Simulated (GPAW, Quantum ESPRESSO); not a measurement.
## Core-hole calculation of the Ni K edge in Ni3Sn (Fm-3m)

Aim: the Ni K edge of Ni3Sn (Fm-3m) by two routes, a Lanczos recursion (XSpectra) and a sum over empty bands (GPAW), to see which features are robust.

Calculated with Quantum ESPRESSO 7.5; core-hole supercells, plane-wave PAW LDA (first program; GPAW 26.7.0 follows as the second).

Most raw output is cut from this account.

### Step 1. The structure

The structure is cubic, space group Fm-3m (No. 225). The conventional cell has a = 5.980 Å, b = 5.980 Å, c = 5.980 Å, α = 90.00°, β = 90.00°, γ = 90.00°. Nearest to Sn lie 8 Ni at 2.59 Å. Nearest to Ni lie 4 Sn at 2.59 Å and 4 Ni at 2.59 Å. Ni has 8 Ni at 2.59 Å nearest. Farther neighbours are not listed.

### Step 2. Ground state of the crystal (Quantum ESPRESSO)

A plain self-consistent run shows whether there is a gap and which moments survive; both decide the set-up of the core-hole run.

scf.in reads:

```
&control
   calculation='scf', prefix='x', pseudo_dir='../pp', outdir='tmp', tprnfor=.true.
/
&system
   ibrav=0, nat=4, ntyp=3, nbnd=30
   ecutwfc=47, ecutrho=280
   occupations='smearing', smearing='mv', degauss=0.015
   nspin=2
   starting_magnetization(2)=0.20
   starting_magnetization(3)=0.20
/
&electrons
   conv_thr=4.0e-08, electron_maxstep=120
   mixing_beta=0.3, mixing_mode='local-TF'
/
ATOMIC_SPECIES
Sn 1.0 Sn.lda-dn-kjpaw.UPF
Ni3 1.0 Ni.lda-n-kjpaw.UPF
Ni 1.0 Ni.lda-n-kjpaw.UPF
CELL_PARAMETERS angstrom
  0.00000000 2.99000000 2.99000000
  2.99000000 0.00000000 2.99000000
  2.99000000 2.99000000 0.00000000
ATOMIC_POSITIONS crystal
Sn   0.00000000 0.00000000 0.00000000
Ni3  0.75000000 0.75000000 0.75000000
Ni   0.25000000 0.25000000 0.25000000
Ni   0.50000000 0.50000000 0.50000000
K_POINTS automatic
8 8 8 0 0 0
```

Sn.lda-dn-kjpaw.ld1.in reads:

```
&input
   title='Sn', zed=50., rel=1, iswitch=3, dft='PZ',
   config='[Kr] 5s2 5p2 4d10'
/
&inputp
   file_pseudopw='Sn.lda-dn-kjpaw.UPF', author='',
   lpaw=.true.,
   pseudotype=3,
   lloc=-1,
   rcloc=1.9,
   which_augfun='PSQ',
   rmatch_augfun_nc=.true.,
   nlcc=.true.,
   new_core_ps=.true.,
   rcore=1.2,
   tm=.true.,
   lgipaw_reconstruction=.true., use_paw_as_gipaw=.true.
/
6
5S  1  0  2.00  0.00  1.80  2.00  0.0
5S  1  0  0.00  3.00  1.80  2.00  0.0
5P  2  1  2.00  0.00  2.00  2.30  0.0
5P  2  1  0.00  6.00  2.00  2.30  0.0
4D  3  2 10.00  0.00  1.30  1.60  0.0
4D  3  2  0.00  4.50  1.30  1.60  0.0
```

Ni.lda-n-kjpaw.ld1.in reads:

```
&input
   title='Ni', zed=28., rel=1, iswitch=3, dft='PZ',
   config='[Ar] 4s2 4p0 3d8'
/
&inputp
   file_pseudopw='Ni.lda-n-kjpaw.UPF', author='',
   lpaw=.true.,
   pseudotype=3,
   lloc=-1,
   rcloc=2.1,
   which_augfun='PSQ',
   rmatch_augfun_nc=.true.,
   nlcc=.true.,
   new_core_ps=.true.,
   rcore=1.0,
   tm=.true.,
   lgipaw_reconstruction=.true., use_paw_as_gipaw=.true.
/
6
4S 1 0 2.00  0.00  1.30  2.20  0.0
4S 1 0 0.00  6.30  1.30  2.20  0.0
4P 2 1 0.00  0.00  1.30  2.20  0.0
4P 2 1 0.00  6.50  1.30  2.20  0.0
3D 3 2 8.00  0.00  1.30  1.80  0.0
3D 3 2 0.00 -0.40  1.30  1.80  0.0
```

Launch:

```console
OMP_NUM_THREADS=1 mpirun --oversubscribe --bind-to none -np 4 pw.x -nk 4 -in scf.in > scf.out
```

Elapsed: 23 s, on 4 MPI ranks of Arm Neoverse V2, shared host; peak memory 0.11 GiB.

Absorbing atoms carry a label of their own (element plus a letter or digit), as the spectrum program needs them as separate species.

The mesh shows no gap, so the system is treated as a metal and the core electron is put at the Fermi level (neutral cell).

### Step 3. Spectrum without a core hole, Ni atom 2 (Quantum ESPRESSO)

Without a hole the spectrum is the empty density of states of the right symmetry on the absorber, weighted by matrix elements. It needs only the small cell and serves as the baseline.

The absorber has 3 Ni at 2.59 Å, 4 Sn at 2.59 Å, 1 Ni at 2.59 Å and 6 Ni at 2.99 Å (cube and octahedron, as in bcc, site symmetry -43m).

xspectra.in reads:

```
&input_xspectra
   calculation='xanes_dipole', edge='K'
   prefix='x', outdir='tmp', xiabs=2, xe0=13.6772
   xonly_plot=.false., x_save_file='xanes.sav'
   xniter=3000, xcheck_conv=20, xerror=0.005
   xcoordcrys=.false., xepsilon(1)=1, xepsilon(2)=0, xepsilon(3)=0
/
&plot
   xnepoint=230, xemin=-10, xemax=45, terminator=.true., cut_occ_states=.true.
   xgamma=0.72
/
&pseudos
   filecore='../Ni.wfc'
/
&cut_occ
   cut_desmooth=0.1, cut_stepl=0.05, cut_stepu=0.05, cut_ierror=1e-5
/
7 7 7 0 0 0
```

Launch:

```console
OMP_NUM_THREADS=1 mpirun --oversubscribe --bind-to none -np 4 xspectra.x -nk 4 -in xspectra.in > xspectra.out
```

Wall time 51 s (4 MPI ranks); peak memory 0.1 GiB; 3.4 min of CPU time.

The Ni K spectrum, Ni atom 2, no core hole (energy from the energy zero of the input (xe0, at the border of filled and empty states); intensity scaled to a mean of 1 over the first 20 eV; the points at xe0, where the cut of filled states can leave a spike, are interpolated):

| E (eV) | intensity |
| --- | --- |
| -2.0 | 0.06 |
| -1.5 | 0.08 |
| -1.0 | 0.10 |
| -0.5 | 0.14 |
| 0.0 | 0.21 |
| 0.5 | 0.28 |
| 1.0 | 0.32 |
| 1.5 | 0.34 |
| 2.0 | 0.35 |
| 2.5 | 0.35 |
| 3.0 | 0.41 |
| 3.5 | 0.48 |
| 4.0 | 0.54 |
| 4.5 | 0.61 |
| 5.0 | 0.70 |
| 5.5 | 0.77 |
| 6.0 | 0.76 |
| 6.5 | 0.78 |
| 7.0 | 0.86 |
| 7.5 | 0.97 |
| 8.0 | 1.03 |
| 8.5 | 0.93 |
| 9.0 | 0.86 |
| 9.5 | 0.98 |
| 10.0 | 1.10 |
| 10.5 | 1.17 |
| 11.0 | 1.19 |
| 11.5 | 1.11 |
| 12.0 | 1.05 |
| 12.5 | 1.13 |
| 13.0 | 1.35 |
| 13.5 | 1.62 |
| 14.0 | 1.78 |
| 14.5 | 1.83 |
| 15.0 | 1.72 |
| 15.5 | 1.60 |
| 16.0 | 1.62 |
| 16.5 | 1.72 |
| 17.0 | 1.68 |
| 17.5 | 1.48 |
| 18.0 | 1.20 |
| 18.5 | 0.98 |
| 19.0 | 0.91 |
| 19.5 | 0.92 |
| 20.0 | 0.97 |
| 20.5 | 1.09 |
| 21.0 | 1.13 |
| 21.5 | 1.08 |
| 22.0 | 1.08 |
| 22.5 | 1.19 |
| 23.0 | 1.31 |
| 23.5 | 1.33 |
| 24.0 | 1.28 |
| 24.5 | 1.26 |
| 25.0 | 1.28 |
| 25.5 | 1.22 |
| 26.0 | 1.17 |
| 26.5 | 1.20 |
| 27.0 | 1.15 |
| 27.5 | 1.11 |
| 28.0 | 1.12 |
| 28.5 | 1.17 |
| 29.0 | 1.30 |
| 29.5 | 1.38 |
| 30.0 | 1.47 |
| 30.5 | 1.63 |
| 31.0 | 1.70 |
| 31.5 | 1.70 |
| 32.0 | 1.75 |

Main maxima below 30 eV (height): 8.0 eV (1.03), 10.9 eV (1.20), 14.5 eV (1.83), 16.7 eV (1.73), 20.7 eV (1.13), 23.4 eV (1.33) and 26.5 eV (1.20). A K edge sees empty p states, which here mix into the lowest empty bands, so that weight starts at the zero.

### Step 4. Reference energy of the supercell (Quantum ESPRESSO)

The photon energy needs a difference of total energies, so the cell and mesh of the coming hole run are first run without a hole.

scf.in reads:

```
&control
   calculation='scf', prefix='x', pseudo_dir='../pp', outdir='tmp', tprnfor=.true.
/
&system
   ibrav=0, nat=16, ntyp=2, nbnd=121
   ecutwfc=47, ecutrho=280
   occupations='smearing', smearing='mv', degauss=0.015
   nspin=2
   starting_magnetization(2)=0.20
/
&electrons
   conv_thr=1.6e-07, electron_maxstep=120
   mixing_beta=0.3, mixing_mode='local-TF'
/
ATOMIC_SPECIES
Sn 1.0 Sn.lda-dn-kjpaw.UPF
Ni 1.0 Ni.lda-n-kjpaw.UPF
CELL_PARAMETERS angstrom
  0.00000000 -5.98000000 0.00000000
  -5.98000000 0.00000000 0.00000000
  0.00000000 0.00000000 -5.98000000
ATOMIC_POSITIONS crystal
Sn   0.00000000 0.00000000 0.00000000
Sn   0.50000000 0.00000000 0.50000000
Sn   0.00000000 0.50000000 0.50000000
Sn   0.50000000 0.50000000 0.00000000
Ni   0.25000000 0.25000000 0.25000000
Ni   0.75000000 0.25000000 0.75000000
Ni   0.25000000 0.75000000 0.75000000
Ni   0.75000000 0.75000000 0.25000000
Ni   0.75000000 0.75000000 0.75000000
Ni   0.25000000 0.75000000 0.25000000
Ni   0.75000000 0.25000000 0.25000000
Ni   0.25000000 0.25000000 0.75000000
Ni   0.50000000 0.50000000 0.50000000
Ni   0.00000000 0.50000000 0.00000000
Ni   0.50000000 0.00000000 0.00000000
Ni   0.00000000 0.00000000 0.50000000
K_POINTS automatic
4 4 4 0 0 0
```

Launch:

```console
OMP_NUM_THREADS=1 mpirun --oversubscribe --bind-to none -np 4 pw.x -nk 4 -in scf.in > scf.out
```

Elapsed: 3 min, on 4 MPI ranks; peak memory 0.36 GiB; 12 min of CPU time.

Reference energy: -1167598.322 eV with the cores included.

### Step 5. The atom with a core hole (Quantum ESPRESSO)

The final state has one core electron fewer, so a PAW data set is made for an atom with that hole.

Ni.lda-n-kjpaw-1sch.ld1.in reads:

```
&input
   title='Ni', zed=28., rel=1, iswitch=3, dft='PZ',
   config='1s1 2s2 2p6 3s2 3p6 4s2 4p0 3d9'
/
&inputp
   file_pseudopw='Ni.lda-n-kjpaw-1sch.UPF', author='',
   lpaw=.true.,
   pseudotype=3,
   lloc=-1,
   rcloc=2.1,
   which_augfun='PSQ',
   rmatch_augfun_nc=.true.,
   nlcc=.true.,
   new_core_ps=.true.,
   rcore=1.0,
   tm=.true.,
   zval=11,
   lgipaw_reconstruction=.true., use_paw_as_gipaw=.true.
/
6
4S  1  0  2.00  0.00  1.30  2.20  0.0
4S  1  0  0.00  6.30  1.30  2.20  0.0
4P  2  1  0.00  0.00  1.30  2.20  0.0
4P  2  1  0.00  6.50  1.30  2.20  0.0
3D  3  2  9.00  0.00  1.30  1.80  0.0
3D  3  2  0.00  -0.40  1.30  1.80  0.0
```

Launch:

```console
ld1.x < Ni.lda-n-kjpaw-1sch.ld1.in > Ni.lda-n-kjpaw-1sch.ld1.out
```

The job ended after 0.69 s (1 MPI rank; peak memory 0.12 GiB).

Removing the core electron and adding it to the valence shell costs the free atom 8342.3 eV.

### Step 6. Supercell with XCH, Ni atom 2 (Quantum ESPRESSO)

The holes are 6.0 Å apart. The excited electron is kept in the cell, where it fills the lowest empty states and screens the hole.

scf.in: that of step 4 with these lines changed.

```diff
@@ -4,3 +4,3 @@
 &system
-   ibrav=0, nat=16, ntyp=2, nbnd=121
+   ibrav=0, nat=16, ntyp=3, nbnd=122
    ecutwfc=47, ecutrho=280
@@ -9,2 +9,3 @@
    starting_magnetization(2)=0.20
+   starting_magnetization(3)=0.20
 /
@@ -16,2 +17,3 @@
 Sn 1.0 Sn.lda-dn-kjpaw.UPF
+Ni0 1.0 Ni.lda-n-kjpaw-1sch.UPF
 Ni 1.0 Ni.lda-n-kjpaw.UPF
@@ -26,3 +28,3 @@
 Sn   0.50000000 0.50000000 0.00000000
-Ni   0.25000000 0.25000000 0.25000000
+Ni0  0.25000000 0.25000000 0.25000000
 Ni   0.75000000 0.25000000 0.75000000
```

Launch:

```console
OMP_NUM_THREADS=1 mpirun --oversubscribe --bind-to none -np 4 pw.x -nk 4 -in scf.in > scf.out
```

Elapsed: 3.2 min, on 4 MPI ranks; peak memory 0.37 GiB.

Energy with the hole: -1159254.525 eV, cores included.

### Step 7. Spectrum with XCH, Ni atom 2 (Quantum ESPRESSO)

The Lanczos recursion gives the spectrum without computing empty bands; each polarisation needs a run of its own on the full k mesh. xe0 is set between filled and empty states, and states below it are cut, here at the Fermi level, which holds the excited electron. The file of filecore holds the core orbital, taken from the hole-free data set.

xspectra.in: that of step 3 with these lines changed.

```diff
@@ -2,3 +2,3 @@
    calculation='xanes_dipole', edge='K'
-   prefix='x', outdir='tmp', xiabs=2, xe0=13.6772
+   prefix='x', outdir='tmp', xiabs=2, xe0=13.7763
    xonly_plot=.false., x_save_file='xanes.sav'
@@ -17,2 +17,2 @@
 /
-7 7 7 0 0 0
+4 4 4 0 0 0
```

Launch:

```console
OMP_NUM_THREADS=1 mpirun --oversubscribe --bind-to none -np 4 xspectra.x -nk 4 -in xspectra.in > xspectra.out
```

It took 1.9 min on 4 MPI ranks; peak memory 0.17 GiB.

The Ni K spectrum, Ni atom 2, excited-electron core hole (neutral cell) (energy from the energy zero of the input (xe0, at the border of filled and empty states); intensity scaled to a mean of 1 over the first 20 eV; the points at xe0, where the cut of filled states can leave a spike, are interpolated):

| E (eV) | intensity |
| --- | --- |
| -2.0 | 0.07 |
| -1.0 | 0.10 |
| 0.0 | 0.22 |
| 1.0 | 0.32 |
| 2.0 | 0.36 |
| 3.0 | 0.44 |
| 4.0 | 0.60 |
| 5.0 | 0.76 |
| 6.0 | 0.82 |
| 7.0 | 0.97 |
| 8.0 | 0.91 |
| 9.0 | 1.12 |
| 10.0 | 1.05 |
| 11.0 | 1.09 |
| 12.0 | 1.34 |
| 13.0 | 1.36 |
| 14.0 | 1.59 |
| 15.0 | 1.94 |
| 16.0 | 1.50 |
| 17.0 | 1.24 |
| 18.0 | 1.08 |
| 19.0 | 0.95 |
| 20.0 | 0.98 |
| 21.0 | 1.01 |
| 22.0 | 1.01 |
| 23.0 | 1.18 |
| 24.0 | 1.44 |
| 25.0 | 1.20 |
| 26.0 | 1.07 |
| 27.0 | 1.03 |
| 28.0 | 1.08 |
| 29.0 | 1.43 |
| 30.0 | 1.52 |
| 31.0 | 1.70 |
| 32.0 | 1.69 |

Main maxima below 30 eV (height): 7.3 eV (0.99), 9.2 eV (1.15), 15.0 eV (1.95) and 24.1 eV (1.45). 

The total-energy difference is 8343.80 eV. One term is added: -28.76 eV, since the hole is spin-paired here and a spin-polarised one costs that much less in the free atom (computed apart). The photon energy is then 8315.04 eV. The tabulated edge of the element is 8333 eV. The functional leaves an error in such absolute values: in the free atom LDA prices this hole 17.6 eV below PBE (computed apart), and PBE is itself good to a few eV.

### Step 8. Quadrupole spectrum with XCH, Ni atom 2 (Quantum ESPRESSO)

Pre-edge features of transition metals can come from s→d transitions, which the dipole operator misses, so the quadrupole term is computed on the same field.

Changed against the first core-hole run: operator from dipole to quadrupole.

xspectra.in reads:

```
&input_xspectra
   calculation='xanes_quadrupole', edge='K'
   prefix='x', outdir='tmp', xiabs=2, xe0=13.7763
   xonly_plot=.false., x_save_file='xanes.sav'
   xniter=3000, xcheck_conv=20, xerror=0.005
   xcoordcrys=.false., xepsilon(1)=1, xepsilon(2)=0, xepsilon(3)=0
   xkvec(1)=0, xkvec(2)=1, xkvec(3)=0
/
&plot
   xnepoint=126, xemin=-8, xemax=22, terminator=.true., cut_occ_states=.true.
   xgamma=0.72
/
&pseudos
   filecore='../Ni.wfc'
/
&cut_occ
   cut_desmooth=0.1, cut_stepl=0.05, cut_stepu=0.05, cut_ierror=1e-5
/
4 4 4 0 0 0
```

It took 2.5 min on 4 MPI ranks; peak memory 0.17 GiB; 10 min of CPU time.

Dipole and quadrupole parts on one scale (eps x, k y):

| E (eV) | dipole | quadrupole × 20 |
| --- | --- | --- |
| -3.0 | 0.05 | 0.00 |
| -2.0 | 0.07 | 0.01 |
| -1.0 | 0.10 | 0.01 |
| 0.0 | 0.22 | 0.04 |
| 1.0 | 0.32 | 0.06 |
| 2.0 | 0.36 | 0.06 |
| 3.0 | 0.44 | 0.07 |
| 4.0 | 0.60 | 0.06 |
| 5.0 | 0.76 | 0.06 |
| 6.0 | 0.82 | 0.06 |
| 7.0 | 0.97 | 0.05 |
| 8.0 | 0.91 | 0.05 |
| 9.0 | 1.12 | 0.05 |
| 10.0 | 1.05 | 0.04 |
| 11.0 | 1.09 | 0.03 |
| 12.0 | 1.34 | 0.03 |
| 13.0 | 1.36 | 0.02 |
| 14.0 | 1.59 | 0.02 |
| 15.0 | 1.94 | 0.02 |
| 16.0 | 1.50 | 0.02 |
| 17.0 | 1.24 | 0.02 |
| 18.0 | 1.08 | 0.02 |
| 19.0 | 0.95 | 0.02 |
| 20.0 | 0.98 | 0.03 |
| 21.0 | 1.01 | 0.03 |
| 22.0 | 1.01 | 0.03 |

### Step 9. The field without a hole (GPAW)

The second program starts from its own ground state, on the same cell and functional.

scf.py reads:

```python
import numpy as np
from ase import Atoms
from ase.parallel import parprint, paropen
from gpaw import GPAW, PW, FermiDirac, Mixer, MixerDif, setup_paths
from gpaw.test import gen
setup_paths.insert(0, '.')
gen('Ni', name='nch1s', xcname='LDA', corehole=(1, 0, 0), write_xml=True)
from gpaw.mpi import world
world.barrier()

atoms = Atoms('SnNi3',
    cell=[[0, 2.99, 2.99],
     [2.99, 0, 2.99],
     [2.99, 2.99, 0]],
    scaled_positions=[[0, 0, 0],
     [0.75, 0.75, 0.75],
     [0.25, 0.25, 0.25],
     [0.5, 0.5, 0.5]],
    magmoms=[0.0, 2.0, 2.0, 2.0],
    pbc=True)
atoms.calc = calc = GPAW(legacy_gpaw=True, mode=PW(500), xc='LDA', setups={1: 'nch1s'},
    kpts={'size': (7, 7, 7), 'gamma': True}, occupations=FermiDirac(0.05),
    charge=0, mixer=MixerDif(0.05, 8, 50), maxiter=150,
    convergence={'density': 0.0001}, txt='scf.txt')
energy = atoms.get_potential_energy() + calc.get_reference_energy()
ef = calc.get_fermi_level()
out = dict(energy=energy, fermi=ef, forces=atoms.get_forces().tolist(), magmoms=atoms.get_magnetic_moments().tolist())
parprint(f'all-electron energy {energy:.4f} eV, Fermi level {ef:.4f} eV')
ev = np.array([[calc.get_eigenvalues(k, s) for k in range(len(calc.get_ibz_k_points()))] for s in range(calc.get_number_of_spins())])
out['homo'], out['lumo'], out['counts'] = ev[ev < ef].max(), ev[ev > ef].min(), sorted(set((ev < ef).sum((0, 2)).tolist()))
out['filled'] = (ev[:, 0] < ef).sum(1).tolist()
import json
with paropen('out.json', 'w') as f:
    json.dump(out, f)
```

Launch:

```console
OMP_NUM_THREADS=1 mpirun -n 4 gpaw python scf.py
```

The mesh shows no gap, so the system is treated as a metal and the core electron is put at the Fermi level (neutral cell).

(Part 1 of 2 ends here.)

[Logs are printed without paths, hosts, clocks, repeated set-up lines and the standing remarks that a program may print on its own settings, such as how far it seeks lower states.]

[Hosts, paths, dates, database ids (printed as entryN), source tags and the programs' standing remarks are cut or masked in the printed files.]

[Lists of maxima count a maximum above −3 eV only where it reaches 4 % of the highest in the window and stands out from its surroundings by 2 % of it (1.5 % where it reaches 55 %); shoulders and weaker maxima are passed over, and of the rest the first, up to two pre-edge ones and the few strongest are named.]
